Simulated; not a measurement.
**Cost against accuracy in the optics of CdH2S2 (model structure)**

Settings are changed, step by step, from a base run on CdH2S2 (model structure). The structure is a model built here, which may or may not match a known phase.

Program: an electronic-structure code. Level of theory: DFT, PBE, plane-wave PAW, default files, scalar-relativistic, independent-particle optical response without local fields. Results are calculated unless marked as measured.

This is a report of a sequence of runs, with most program output left out.

## Step 1: Set-up

The cell holds 5 atoms: 1 Cd, 2 S and 2 H. Cell: a = 4.246 Å, b = 4.246 Å, c = 33.872 Å, α = 90.0°, β = 90.0°, γ = 120.0°. All O replaced by S in a single layer of CdH2O2. Vacuum lies along c. The height across the vacuum is the one that the program set for its solve, not the one typed.

## Step 2: Relaxation

The structure was built or cut out here, so it is relaxed before any spectrum is computed.

This step: DFT, PBE, plane-wave PAW, default files, scalar-relativistic, relaxation.

The input, input.yaml:

```yaml
crystal:
  lattice:
    - [4.24567366, 0.0, 0.0]
    - [-2.12283683, 3.67686125, 0.0]
    - [0.0, 0.0, 20.16976015]
  atoms:
    - { symbol: Cd, position: [0.33333333, 0.66666667, 0.5] }
    - { symbol: S, position: [0.0, 0.0, 0.56689574] }
    - { symbol: S, position: [0.66666667, 0.33333333, 0.43310426] }
    - { symbol: H, position: [0.0, 0.0, 0.62483508] }
    - { symbol: H, position: [0.66666667, 0.33333333, 0.37516492] }
  periodic: [true, true, false]
kpoints:
  mp_grid: { grid: [7, 7, 1] }
scf:
  occupations: { method: fermi_dirac, width: 0.05 }
hamiltonian:
  xc: pbe
  pseudopotentials: { kind: paw }
output:
  forces: true
  stress: true
relax:
  f_tol: 0.02
  max_steps: 50
  cell: {}
```

Launch:

```sh
> dft run input.yaml --threads 4 --pin off --max-ram 8192MiB --backend cpu --events-out ev --progress --plain --runs-dir out
```

It took 16 s on 4 threads of Intel Xeon Platinum 8488C (Sapphire Rapids), shared host; peak memory 0.92 GiB; 36 s of CPU time.

With the open boundary the program solves in a cell lengthened to 33.9 Å along the normal; volumes below are of that cell.

Relaxation path:

| step | energy less that of the first step (eV) | largest force component (eV/Å) | volume (Å³) |
| --- | --- | --- | --- |
| 1 | 0.0000 | 7.9742 | 528.76 |
| 2 | -0.9309 | 2.8391 | 525.11 |
| 3 | -1.2019 | 0.8627 | 514.05 |
| 4 | -1.2243 | 0.2097 | 515.65 |
| 5 | -1.2264 | 0.0175 | 518.63 |
| 6 | -1.2265 | 0.0053 | 520.44 |
| 7* | -1.2259 | 0.0056 | 520.44 |

Relaxation steps marked * repeat the geometry before them on a plane-wave basis chosen anew for their cell, so energy and pressure can jump there.

Forces are held to the 12 operations that the run works with; a distortion that breaks them can't arise in this run.

| cell as run | before | after | change |
| --- | --- | --- | --- |
| a (Å) | 4.246 | 4.212 | -0.8 % |
| b (Å) | 4.246 | 4.212 | -0.8 % |

The atoms that moved most (Å, along periodic axes as changes of fractional coordinates times the final cell, across vacuum about the mean position):

```
atom     dx     dy      dz  length
  S2  0.000  0.000  -0.095   0.095
  S3  0.000  0.000   0.095   0.095
  H5  0.000  0.000  -0.089   0.089
  H4  0.000  0.000   0.089   0.089
```

Final coordinates:

```xyz
5
Lattice="4.2121 0.0000 0.0000 -2.1061 3.6478 0.0000 0.0000 0.0000 33.8716" Properties=species:S:1:pos:R:3
Cd    0.0000    2.4319   10.0849
S     0.0000    0.0000   11.3389
S     2.1061    1.2159    8.8308
H     0.0000    0.0000   12.6922
H     2.1061    1.2159    7.4776
```

The relaxation ends with a largest force component of 0.0056 eV/Å.

## Step 3: Spectrum

With the density converged, the vertical transitions are summed over the zone.

This step: DFT, PBE, plane-wave PAW, default files, scalar-relativistic, independent-particle optical response without local fields.

The input, input.yaml:

```yaml
crystal:
  lattice:
    - [4.2121167649, 0.0, 0.0]
    - [-2.1060583825, 3.6478001221, 0.0]
    - [0.0, 0.0, 20.21]
  atoms:
    - { symbol: Cd, position: [0.3333333333, 0.6666666667, 0.5] }
    - { symbol: S, position: [0.0, 0.0, 0.5620511503] }
    - { symbol: S, position: [0.6666666667, 0.3333333333, 0.4379488497] }
    - { symbol: H, position: [0.0, 0.0, 0.6290105767] }
    - { symbol: H, position: [0.6666666667, 0.3333333333, 0.3709894233] }
kpoints:
  mp_grid: { grid: [7, 7, 1] }
scf:
  occupations: { method: fixed }
hamiltonian:
  xc: pbe
  pseudopotentials: { kind: paw }
output:
  optics:
    e_range: [0, 12]
    de: 0.05
    sigma: 0.05
    nscf_kmesh: { grid: [12, 12, 1] }
    bands: { spectra_wanted_up_to: 12 }
```

Elapsed: 20 s, on 4 threads; peak memory 1.3 GiB; 71 s of CPU time.

Read-outs, printed or worked out from the files:

* static polarisability along x: 1.934 Å
* onset (0.5 % absorbance, or the direct gap if higher): 2.641 eV
* strongest absorbance peak: 5.249 eV
* peak absorbance: 20.38 %
* least direct gap on the mesh: 2.556 eV
* bands summed: 58
* spectra valid up to: 16.48 eV
* program's estimate of the k-sum error in Im epsilon: 0.05 %
* electrons in the f-sum: 15.12

The absorbance of the free sheet, E ∥ x or y has structure finer than the step of the table below, so its rows give means over 0.25 eV, whole bins alone (the curve runs from 0 to 12 eV). Peaks (eV: height): 5.250: 20.4, 6.450: 11.2, 7.000: 11.9, 9.550: 9.54, 11.800: 8.97.

Table of absorbance of the free sheet, E ∥ x or y by photon energy; means over each step:

```csv
photon energy (eV),"absorbance of the free sheet, E ∥ x or y (%)"
2.25,0
2.50,0.0978
2.75,0.822
3.00,2.49
3.25,2.51
3.50,2.36
3.75,2.09
4.00,4.11
4.25,5.85
4.50,8.28
4.75,7.44
5.00,8.85
5.25,15.3
5.50,9.63
5.75,7.10
6.00,5.43
6.25,5.17
6.50,9.10
6.75,9.16
7.00,10.8
7.25,8.00
7.50,8.00
7.75,7.38
8.00,8.56
8.25,8.52
8.50,8.29
8.75,7.46
9.00,8.60
9.25,6.70
9.50,7.62
9.75,5.65
10.00,6.52
10.25,6.23
10.50,6.09
10.75,4.49
11.00,4.42
11.25,5.79
11.50,7.39
11.75,7.93
```

## Step 4: Spin-orbit coupling

Does spin-orbit coupling matter here? It needs spinor wave functions, so it costs several times more.

This step: DFT, PBE, plane-wave PAW, default files, with spin-orbit coupling, independent-particle optical response without local fields.

input.yaml, as its differences from that of step 3:

```diff
@@ -17,3 +17,6 @@
   xc: pbe
-  pseudopotentials: { kind: paw }
+  pseudopotentials: { kind: paw_fr }
+magnetization:
+  noncollinear: true
+  spin_orbit: true
 output:
```

Elapsed: 2.3 min, on 4 threads; peak memory 2.3 GiB; 8.5 min of CPU time.

Read-outs, printed or worked out from the files:

| Quantity | Value |
| --- | --- |
| static polarisability along x | 1.936 Å |
| onset (0.5 % absorbance, or the direct gap if higher) | 2.638 eV |
| strongest absorbance peak | 5.248 eV |
| peak absorbance | 20.06 % |
| least direct gap on the mesh | 2.548 eV |
| bands summed | 115 |
| electrons in the f-sum | 15.09 |

The absorbance of the free sheet has structure finer than the step of the table below, so its rows give means over 0.5 eV, whole bins alone (the curve runs from 0 to 12 eV). Peaks (eV: height): base run 5.25: 20.4, 6.45: 11.2, 7.00: 11.9, 9.55: 9.54, 11.80: 8.97; spin-orbit coupling 5.25: 20.1, 6.45: 11.1, 6.85: 11.4, 9.55: 9.50, 11.80: 8.72.

The runs together. The absorbance of the free sheet by photon energy; means over each step:

```
photon energy (eV)  base run (%)  spin-orbit coupling (%)
               2.0             0                        0
               2.5         0.202                    0.207
               3.0          2.14                     2.13
               3.5          2.33                     2.33
               4.0          3.69                     3.74
               4.5          7.85                     7.88
               5.0          10.1                     10.1
               5.5          10.4                     10.4
               6.0          5.55                     5.58
               6.5          8.04                     8.24
               7.0          10.0                     9.84
               7.5          7.75                     7.71
               8.0          8.38                     8.37
               8.5          8.07                     8.05
               9.0          8.05                     8.06
               9.5          6.78                     6.76
              10.0          6.20                     6.20
              10.5          5.66                     5.74
              11.0          4.71                     4.78
              11.5          7.03                     6.93
```

The static polarisability hardly moves (1.934 to 1.936 Å), the least direct gap goes from 2.56 to 2.55 eV, the onset stays at 2.64 eV and the strongest peak stays at 5.25 eV, at 7.2 times the base run's time.

## Step 5: Functional r2SCAN

Against step 3, at the same geometry, the functional and the cutoff change.

One rung up from the GGA: a meta-GGA.

This step: DFT, r2SCAN, plane-wave PAW, default files, scalar-relativistic, independent-particle optical response without local fields.

input.yaml, as its differences from that of step 4:

```diff
@@ -16,7 +16,4 @@
 hamiltonian:
-  xc: pbe
-  pseudopotentials: { kind: paw_fr }
-magnetization:
-  noncollinear: true
-  spin_orbit: true
+  xc: r2scan
+  pseudopotentials: { kind: paw }
 output:
```

Total energies of two functionals don't compare. The cutoff isn't typed and follows the default for these files.

Elapsed: 39 s, on 4 threads; peak memory 1.6 GiB; 2.4 min of CPU time.

This step gave:

```
static polarisability along x                         : 1.653 Å
onset (0.5 % absorbance, or the direct gap if higher) : 3.270 eV
strongest absorbance peak                             : 5.753 eV
peak absorbance                                       : 21.02 %
least direct gap on the mesh                          : 3.196 eV
bands summed                                          : 57
spectra valid up to                                   : 17.00 eV
electrons in the f-sum                                : 15.71
```

The absorbance of the free sheet has structure finer than the step of the table below, so its rows give means over 0.5 eV, whole bins alone (the curve runs from 0 to 12 eV). Peaks (eV: height): base run 5.25: 20.4, 6.45: 11.2, 7.00: 11.9, 9.55: 9.54, 11.80: 8.97; functional r2SCAN 5.75: 21.0, 7.00: 11.2, 7.55: 11.1, 10.55: 8.26.

The runs together. Table of absorbance of the free sheet by photon energy; means over each step:

```
photon energy (eV)  base run (%)  functional r2SCAN (%)
               2.0             0                      0
               2.5         0.202                      0
               3.0          2.14                 0.0392
               3.5          2.33                   1.62
               4.0          3.69                   2.41
               4.5          7.85                   4.00
               5.0          10.1                   7.40
               5.5          10.4                   10.6
               6.0          5.55                   10.8
               6.5          8.04                   6.21
               7.0          10.0                   8.03
               7.5          7.75                   9.86
               8.0          8.38                   7.73
               8.5          8.07                   8.22
               9.0          8.05                   8.17
               9.5          6.78                   8.05
              10.0          6.20                   7.59
              10.5          5.66                   7.01
              11.0          4.71                   6.35
              11.5          7.03                   4.31
```

The static polarisability goes from 1.93 to 1.65 Å, the least direct gap goes from 2.56 to 3.20 eV, the onset goes from 2.64 to 3.27 eV and the strongest peak goes from 5.25 to 5.75 eV, at 2.0 times the base run's time.

## Step 6: A changed input

In this try the input is made faulty on purpose, to show what that does.

This step: DFT, PBE, plane-wave PAW, default files, scalar-relativistic, independent-particle optical response without local fields.

input.yaml, as its differences from that of step 5:

```diff
@@ -15,4 +15,5 @@
   occupations: { method: fixed }
+  max_iter: 60
 hamiltonian:
-  xc: r2scan
+  xc: pbe
   pseudopotentials: { kind: paw }
@@ -22,3 +23,3 @@
     de: 0.05
-    sigma: 0.05
+    sigma: "0.1 ev"
     nscf_kmesh: { grid: [12, 12, 1] }
```

Wall time 0.02 s (4 threads); peak memory 0.033 GiB.

The run ended with an error.

The program's message: “Error: YAML parse error: error: line 24 column 12: unknown unit factor `ev` — a unit is read by its exact case: `eV` is a unit here, `ev` is not”

The change that led to it: output.optics.sigma = "0.1 ev".

The base run's input doesn't have this fault.

## Step 7: Coarser mesh, 6×6×1

A change of the response mesh tests the sum over the zone.

input.yaml, as its differences from that of step 6:

```diff
@@ -15,3 +15,2 @@
   occupations: { method: fixed }
-  max_iter: 60
 hamiltonian:
@@ -23,4 +22,4 @@
     de: 0.05
-    sigma: "0.1 ev"
-    nscf_kmesh: { grid: [12, 12, 1] }
+    sigma: 0.05
+    nscf_kmesh: { grid: [6, 6, 1] }
     bands: { spectra_wanted_up_to: 12 }
```

Elapsed: 8 s, on 4 threads; peak memory 1 GiB; 28 s of CPU time.

Read-outs, printed or worked out from the files:

- static polarisability along x: 1.934 Å
- onset (0.5 % absorbance, or the direct gap if higher): 2.641 eV
- strongest absorbance peak: 5.249 eV
- peak absorbance: 20.39 %
- least direct gap on the mesh: 2.556 eV
- bands summed: 58
- spectra valid up to: 16.48 eV
- program's estimate of the k-sum error in Im epsilon: 0.17 %
- electrons in the f-sum: 15.13

The absorbance of the free sheet has structure finer than the step of the table below, so its rows give means over 0.25 eV, whole bins alone (the curve runs from 0 to 12 eV). Peaks (eV: height): base run 5.250: 20.4, 6.450: 11.2, 7.000: 11.9, 9.550: 9.54, 11.800: 8.97; coarser mesh, 6×6×1 5.250: 20.4, 6.450: 11.2, 7.000: 11.9, 9.550: 9.50, 11.800: 8.95.

The runs together. Table of absorbance of the free sheet by photon energy; means over each step:

| photon energy (eV) | base run (%) | coarser mesh, 6×6×1 (%) |
| --- | --- | --- |
| 2.25 | 0 | 0 |
| 2.50 | 0.0978 | 0.0994 |
| 2.75 | 0.822 | 0.821 |
| 3.00 | 2.49 | 2.48 |
| 3.25 | 2.51 | 2.51 |
| 3.50 | 2.36 | 2.36 |
| 3.75 | 2.09 | 2.09 |
| 4.00 | 4.11 | 4.11 |
| 4.25 | 5.85 | 5.85 |
| 4.50 | 8.28 | 8.28 |
| 4.75 | 7.44 | 7.45 |
| 5.00 | 8.85 | 8.85 |
| 5.25 | 15.3 | 15.3 |
| 5.50 | 9.63 | 9.62 |
| 5.75 | 7.10 | 7.11 |
| 6.00 | 5.43 | 5.43 |
| 6.25 | 5.17 | 5.18 |
| 6.50 | 9.10 | 9.09 |
| 6.75 | 9.16 | 9.17 |
| 7.00 | 10.8 | 10.8 |
| 7.25 | 8.00 | 8.00 |
| 7.50 | 8.00 | 8.01 |
| 7.75 | 7.38 | 7.38 |
| 8.00 | 8.56 | 8.57 |
| 8.25 | 8.52 | 8.51 |
| 8.50 | 8.29 | 8.29 |
| 8.75 | 7.46 | 7.46 |
| 9.00 | 8.60 | 8.59 |
| 9.25 | 6.70 | 6.70 |
| 9.50 | 7.62 | 7.61 |
| 9.75 | 5.65 | 5.66 |
| 10.00 | 6.52 | 6.52 |
| 10.25 | 6.23 | 6.24 |
| 10.50 | 6.09 | 6.08 |
| 10.75 | 4.49 | 4.49 |
| 11.00 | 4.42 | 4.44 |
| 11.25 | 5.79 | 5.78 |
| 11.50 | 7.39 | 7.39 |
| 11.75 | 7.93 | 7.92 |

The static polarisability stays at 1.93 Å, the least direct gap stays at 2.56 eV, the onset stays at 2.64 eV and the strongest peak stays at 5.25 eV, in 41 % of the base run's time.

(Part 1 of 2 ends here.)

[Logs are printed without paths, hosts, clocks, repeated set-up lines and the standing remarks that a program may print on its own settings, such as how far it seeks lower states.]

[Hosts, paths, dates, database ids (printed as entryN), source tags and the programs' standing remarks are cut or masked in the printed files.]
